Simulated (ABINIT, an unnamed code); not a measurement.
## PbI2 (P-3m1): G0W0 with ABINIT, start to end

Aim: the G0W0 gap of PbI2 (P-3m1) on PBE, step by step.

Calculated with ABINIT 10.8.3; PBE and many-body steps on it, plane waves.

**1. Starting point**

It takes space group P-3m1 (No. 164, trigonal). Conventional cell: a = 4.555 Å, b = 4.555 Å, c = 6.977 Å, α = 90.00°, β = 90.00°, γ = 120.00°. Nearest to Pb lie 6 I at 3.21 Å. Nearest to I lie 3 Pb at 3.21 Å. Farther neighbours and most contacts between anions are not listed.

The cell and positions come from the Crystallography Open Database and are kept as given unless a step says otherwise. Spin-orbit coupling is left out unless a step names it.

**2. Ground state**

This step: ABINIT 10.8.3; DFT, PBE, plane waves, norm-conserving pseudopotentials.

The ground-state density comes first.

The input, run.abi:

```
acell 3*1.0 Angstrom
rprim 
  4.554999999978 0.000000000005 0.000000000000
  -2.277499999993 3.944745714217 0.000000000000
  0.000000000000 0.000000000000 6.977000000000
ntypat 2
znucl 82 53
natom 3
typat 1 2 2
xred 
  0.000000000000 0.000000000000 0.000000000000
  0.333333333333 0.666666666667 0.265000000000
  0.666666666667 0.333333333333 0.735000000000
pp_dirpath "pseudos"
pseudos "Pb.upf, I.upf"
ecut 34
ngkpt 3 3 4
nshiftk 1
shiftk 0 0 0
kptopt 1
chksymbreak 0
nband 41
occopt 1
tolvrs 1e-08
nstep 60
prtwf 0
optforces 0
optstress 0
indata_prefix "in"
outdata_prefix "out"
tmpdata_prefix "tmp"
```

Launch:

```sh
$ OMP_NUM_THREADS=1 mpirun -n 10 abinit run.abi > log
```

Numbers of over 12 decimals in the logs are rounded to 6 here.

Log:

```text
.Version 10.8.3 of ABINIT. v10.8.2 released Aug 2026.

 Symmetries : space group P-3 m 1 (#164); Bravais hP (primitive hexag.)
================================================================================
 Values of the parameters that define the memory need of the present run
     intxc =       0    ionmov =       0      iscf =       7    lmnmax =       8
     lnmax =       8     mgfft =      72  mpssoang =       4    mqgrid =    3461
     natom =       3  nloc_mem =       1    nspden =       1   nspinor =       1
    nsppol =       1      nsym =      12    n1xccc =    2501    ntypat =       2
    occopt =       1   xclevel =       2
-    mband =          41        mffmem =           1         mkmem =           1
       mpw =        8022          nfft =      165888          nkpt =          10
================================================================================
  Rough estimation (10% accuracy) of disk space for files :
================================================================================

--------------------------------------------------------------------------------
------------- Echo of variables that govern the present computation ------------
--------------------------------------------------------------------------------
 -outvars: echo values of preprocessed input variables --------
            acell      1.8897261259E+00  1.8897261259E+00  1.8897261259E+00 Bohr

      chksymbreak           0
             ecut      3.40000000E+01 Hartree
-          fftalg         312

              ixc     -101130
              kpt      0.00000000E+00  0.00000000E+00  0.00000000E+00
                       3.33333333E-01  0.00000000E+00  0.00000000E+00
                       3.33333333E-01  3.33333333E-01  0.00000000E+00
                       0.00000000E+00  0.00000000E+00  2.50000000E-01
                       3.33333333E-01  0.00000000E+00  2.50000000E-01
                      -3.33333333E-01  0.00000000E+00  2.50000000E-01
                       3.33333333E-01  3.33333333E-01  2.50000000E-01
                       0.00000000E+00  0.00000000E+00  5.00000000E-01
                       3.33333333E-01  0.00000000E+00  5.00000000E-01
                       3.33333333E-01  3.33333333E-01  5.00000000E-01
         kptrlatt        3    0    0      0    3    0      0    0    4
          kptrlen      2.58231075E+01
P           mkmem           1
            natom           3
            nband          41
            ngfft          48      48      72
             nkpt          10
            nstep          60
             nsym          12
           ntypat           2
              occ      2.000000  2.000000  2.000000  2.000000  2.000000  2.000000
                       2.000000  2.000000  2.000000  2.000000  2.000000  2.000000
                       2.000000  2.000000  2.000000  2.000000  2.000000  2.000000
                       2.000000  2.000000  2.000000  2.000000  2.000000  2.000000
                       2.000000  2.000000  2.000000  2.000000  2.000000  2.000000
                       2.000000  2.000000  2.000000  2.000000  2.000000  2.000000
                       0.000000  0.000000  0.000000  0.000000  0.000000
        optforces           0
        optstress           0
            prtwf           0
            rprim      4.5550000000E+00  5.0000000000E-12  0.0000000000E+00
                      -2.2775000000E+00  3.9447457142E+00  0.0000000000E+00
[...]
spgroup         164

           tolvrs      1.00000000E-08

             xred      0.0000000000E+00  0.0000000000E+00  0.0000000000E+00
[...]
znucl       82.00000   53.00000

================================================================================

 chkinp: Checking input parameters for consistency.

================================================================================
== DATASET  1 ==================================================================
-   mpi_nproc: 10, omp_nthreads: 1 (-1 if OMP is not activated)

--- !DatasetInfo
iteration_state: {dtset: 1, }
dimensions: {natom: 3, nkpt: 10, mband: 41, nsppol: 1, nspinor: 1, nspden: 1, mpw: 8022, }
cutoff_energies: {ecut:  34.0, pawecutdg:  -1.0, }
electrons: {nelect:   7.20000000E+01, charge:   0.00000000E+00, occopt:   1.00000000E+00, tsmear:   1.00000000E-02, }

 Real(R)+Recip(G) space primitive vectors, cartesian coordinates (Bohr,Bohr^-1):
 R(1)=  8.6077025  0.0000000  0.0000000  G(1)=  0.1161750  0.0670737  0.0000000
 R(2)= -4.3038513  7.4544890  0.0000000  G(2)=  0.0000000  0.1341474  0.0000000
 R(3)=  0.0000000  0.0000000 13.1846192  G(3)=  0.0000000  0.0000000  0.0758460
 Unit cell volume ucvol=  8.4600459E+02 bohr^3
 Angles (23,13,12)=  9.00000000E+01  9.00000000E+01  1.20000000E+02 degrees

 getcut: wavevector=  0.0000  0.0000  0.0000  ngfft=  48  48  72
         ecut(hartree)=     34.000   => boxcut(ratio)=   2.08046

--- Pseudopotential description ------------------------------------------------
- Pb Generated using ONCVPSP code by D. R. Hamann
- 82.00000  22.00000  220131                  znucl, zion, pspdat
12 -101130 3 -1 1692                          pspcod,pspxc,lmax,lloc,mmax
     nproj     2     2     2     1
  pspatm : epsatm=   27.21822286
         --- l  ekb(1:nproj) -->
[...]
3    9.337611
 pspatm: atomic psp has been read  and splines computed

- I Generated using ONCVPSP code by D. R. Hamann
- 53.00000  25.00000  220131                  znucl, zion, pspdat
12 -101130 3 -1 1188                          pspcod,pspxc,lmax,lloc,mmax
     nproj     2     2     2     2
  pspatm : epsatm=   25.72445091
         --- l  ekb(1:nproj) -->
[...]
pspatm: atomic psp has been read  and splines computed

   5.66403298E+03                                ecore*ucvol(ha*bohr**3)
--------------------------------------------------------------------------------

_setup2: Arith. and geom. avg. npw (full set) are    8005.694    8005.687

================================================================================

--- !BeginCycle
iteration_state: {dtset: 1, }
solver: {iscf: 7, nstep: 60, nline: 4, wfoptalg: 0, }
tolerances: {tolvrs: 1.00E-08, }

     iter   Etot(hartree)      deltaE(h)  residm     vres2
 ETOT  1  -833.17011746263    -8.332E+02 9.715E-01 4.782E+02
 ETOT  2  -834.89802061943    -1.728E+00 4.525E-03 2.300E+01
 ETOT  3  -834.90237222769    -4.352E-03 1.840E-03 3.465E+00
 ETOT  4  -834.90314390228    -7.717E-04 2.371E-04 5.054E-01
 ETOT  5  -834.90319980005    -5.590E-05 1.903E-04 4.996E-02
 ETOT  6  -834.90320131218    -1.512E-06 4.015E-05 8.864E-03
 ETOT  7  -834.90320160464    -2.925E-07 4.655E-05 1.536E-03
 ETOT  8  -834.90320167308    -6.844E-08 9.349E-06 1.570E-04
 ETOT  9  -834.90320168012    -7.038E-09 1.202E-05 1.379E-05
 ETOT 10  -834.90320168057    -4.574E-10 2.304E-06 1.395E-07
 ETOT 11  -834.90320168056     1.944E-11 3.107E-06 2.844E-09

 At SCF step   11       vres2   =  2.84E-09 < tolvrs=  1.00E-08 =>converged.

--- !ResultsGS
iteration_state: {dtset: 1, }
comment   : Summary of ground state results
lattice_vectors:
- [  8.6077025,   0.0000000,   0.0000000, ]
- [ -4.3038513,   7.4544890,   0.0000000, ]
- [  0.0000000,   0.0000000,  13.1846192, ]
lattice_lengths: [   8.60770,    8.60770,   13.18462, ]
lattice_angles: [ 90.000,  90.000, 120.000, ] # degrees, (23, 13, 12)
lattice_volume:   8.4600459E+02
convergence: {deltae:  1.944E-11, res2:  2.844E-09, residm:  3.107E-06, diffor:  0.000E+00, }
etotal    :  -8.34903202E+02
entropy   :   0.00000000E+00
fermie    :   1.45742009E-01
cartesian_stress_tensor: null
pressure_GPa: null
xred      :
- [  0.0000E+00,   0.0000E+00,   0.0000E+00, Pb]
- [  3.3333E-01,   6.6667E-01,   2.6500E-01,  I]
- [  6.6667E-01,   3.3333E-01,   7.3500E-01,  I]
cartesian_forces: null
force_length_stats: {min: null, max: null, mean: null, }

 Integrated electronic density in atomic spheres:
 ------------------------------------------------
 Atom  Sphere_radius  Integrated_density
[...]
2        2.00000         20.72757426
    3        2.00000         20.72757426
================================================================================

 ----iterations are completed or convergence reached----

 Mean square residual over all n,k,spin=   96.952E-10; max=  31.074E-07
 reduced coordinates (array xred) for    3 atoms
       0.000000000000      0.000000000000      0.000000000000
       0.333333333333      0.666666666667      0.265000000000
       0.666666666667      0.333333333333      0.735000000000
 rms dE/dt=  0.0000E+00; max dE/dt=  0.0000E+00; dE/dt below (all hartree)
    1       0.000000000000      0.000000000000      0.000000000000
    2       0.000000000000      0.000000000000      0.000000000000
    3       0.000000000000      0.000000000000      0.000000000000

 cartesian coordinates (angstrom) at end:
    1      0.000000     0.000000     0.000000
    2     -2.67e-12     2.629830     1.848905
    3      2.277500     1.314915     5.128095
 length scales=  1.889726125908  1.889726125908  1.889726125908 bohr
              =  1.000000000000  1.000000000000  1.000000000000 angstroms
 prteigrs : about to open file out_EIG
 Fermi (or HOMO) energy (hartree) =   0.14574   Average Vxc (hartree)=  -0.31566
 Eigenvalues (hartree) for nkpt=  10  k points:
 kpt#   1, nband= 41, wtk=  0.02778, kpt=  0.0000  0.0000  0.0000 (reduced coord)
  -6.29121   -6.29118   -4.96336   -4.33295   -4.33292   -4.33264   -4.33264   -4.33261
  -4.33261   -2.82076   -2.82052   -2.82052   -1.46207   -1.46197   -1.46197   -1.46084
  -1.46084   -1.46049   -1.46049   -1.45981   -1.45926   -1.45926   -0.44671   -0.44671
  -0.44633   -0.44594   -0.44594   -0.30387   -0.27665   -0.10757    0.10345    0.10829
   0.10829    0.11160    0.11160    0.11956    0.23685    0.26997    0.26997    0.38184
   0.42296
 prteigrs : prtvol=0 or 1, do not print more k-points.

--- !EnergyTerms
iteration_state     : {dtset: 1, }
comment             : Components of total free energy in Hartree
kinetic             :  2.68706956003783E+02
hartree             :  3.12403015620966E+02
xc                  : -1.13202460945239E+02
Ewald energy        : -3.64183929011416E+02
psp_core            :  6.69503811814990E+00
local_psp           : -9.46641846907079E+02
non_local_psp       :  1.32002544027966E+00
total_energy        : -8.34903201680555E+02
total_energy_eV     : -2.27188734989358E+04
band_energy         : -1.37958410183035E+02

== END DATASET(S) ==============================================================
================================================================================

 -outvars: echo values of variables after computation  --------
           etotal     -8.3490320168E+02
            nband          41
             nkpt          10
          spgroup         164
 [... the other variables as echoed above ...]

 Calculation completed.
```

It took 18 s on 10 MPI ranks of Arm Neoverse V2, shared host; peak memory 1.1 GiB.

Numbers from this step:

```yaml
total_energy: -22718.8735 eV
gap: 2.234 eV
k_of_the_valence_top: 0, 0, 0.5
k_of_the_conduction_bottom: 0, 0, 0.5
least_direct_gap: 2.234 eV
```

The gap is direct, at (0.000, 0.000, 0.500).

[end of part 1 of 3]

[Paths, hosts, dates, memory and timing lines, banners, echoed tables and standing remarks are left out of the program output.]

[Logs are printed without paths, hosts, clocks, repeated set-up lines and the standing remarks that a program may print on its own settings, such as how far it seeks lower states.]

[Runs of the session that timed out or met a known fault of the program may be left out.]

[Hosts, paths, dates, database ids (printed as entryN), source tags and the programs' standing remarks are cut or masked in the printed files.]

[G0W0 gaps are taken among the corrected bands and points alone; a level outside them can change the order at an edge.]

[Where the unnamed code stands beside ABINIT at settings called matched, ABINIT's density can come from a denser mesh and the files from another edition; pairs whose starting gaps differed by over 0.03 eV were left out, so agreement reads better than it is.]
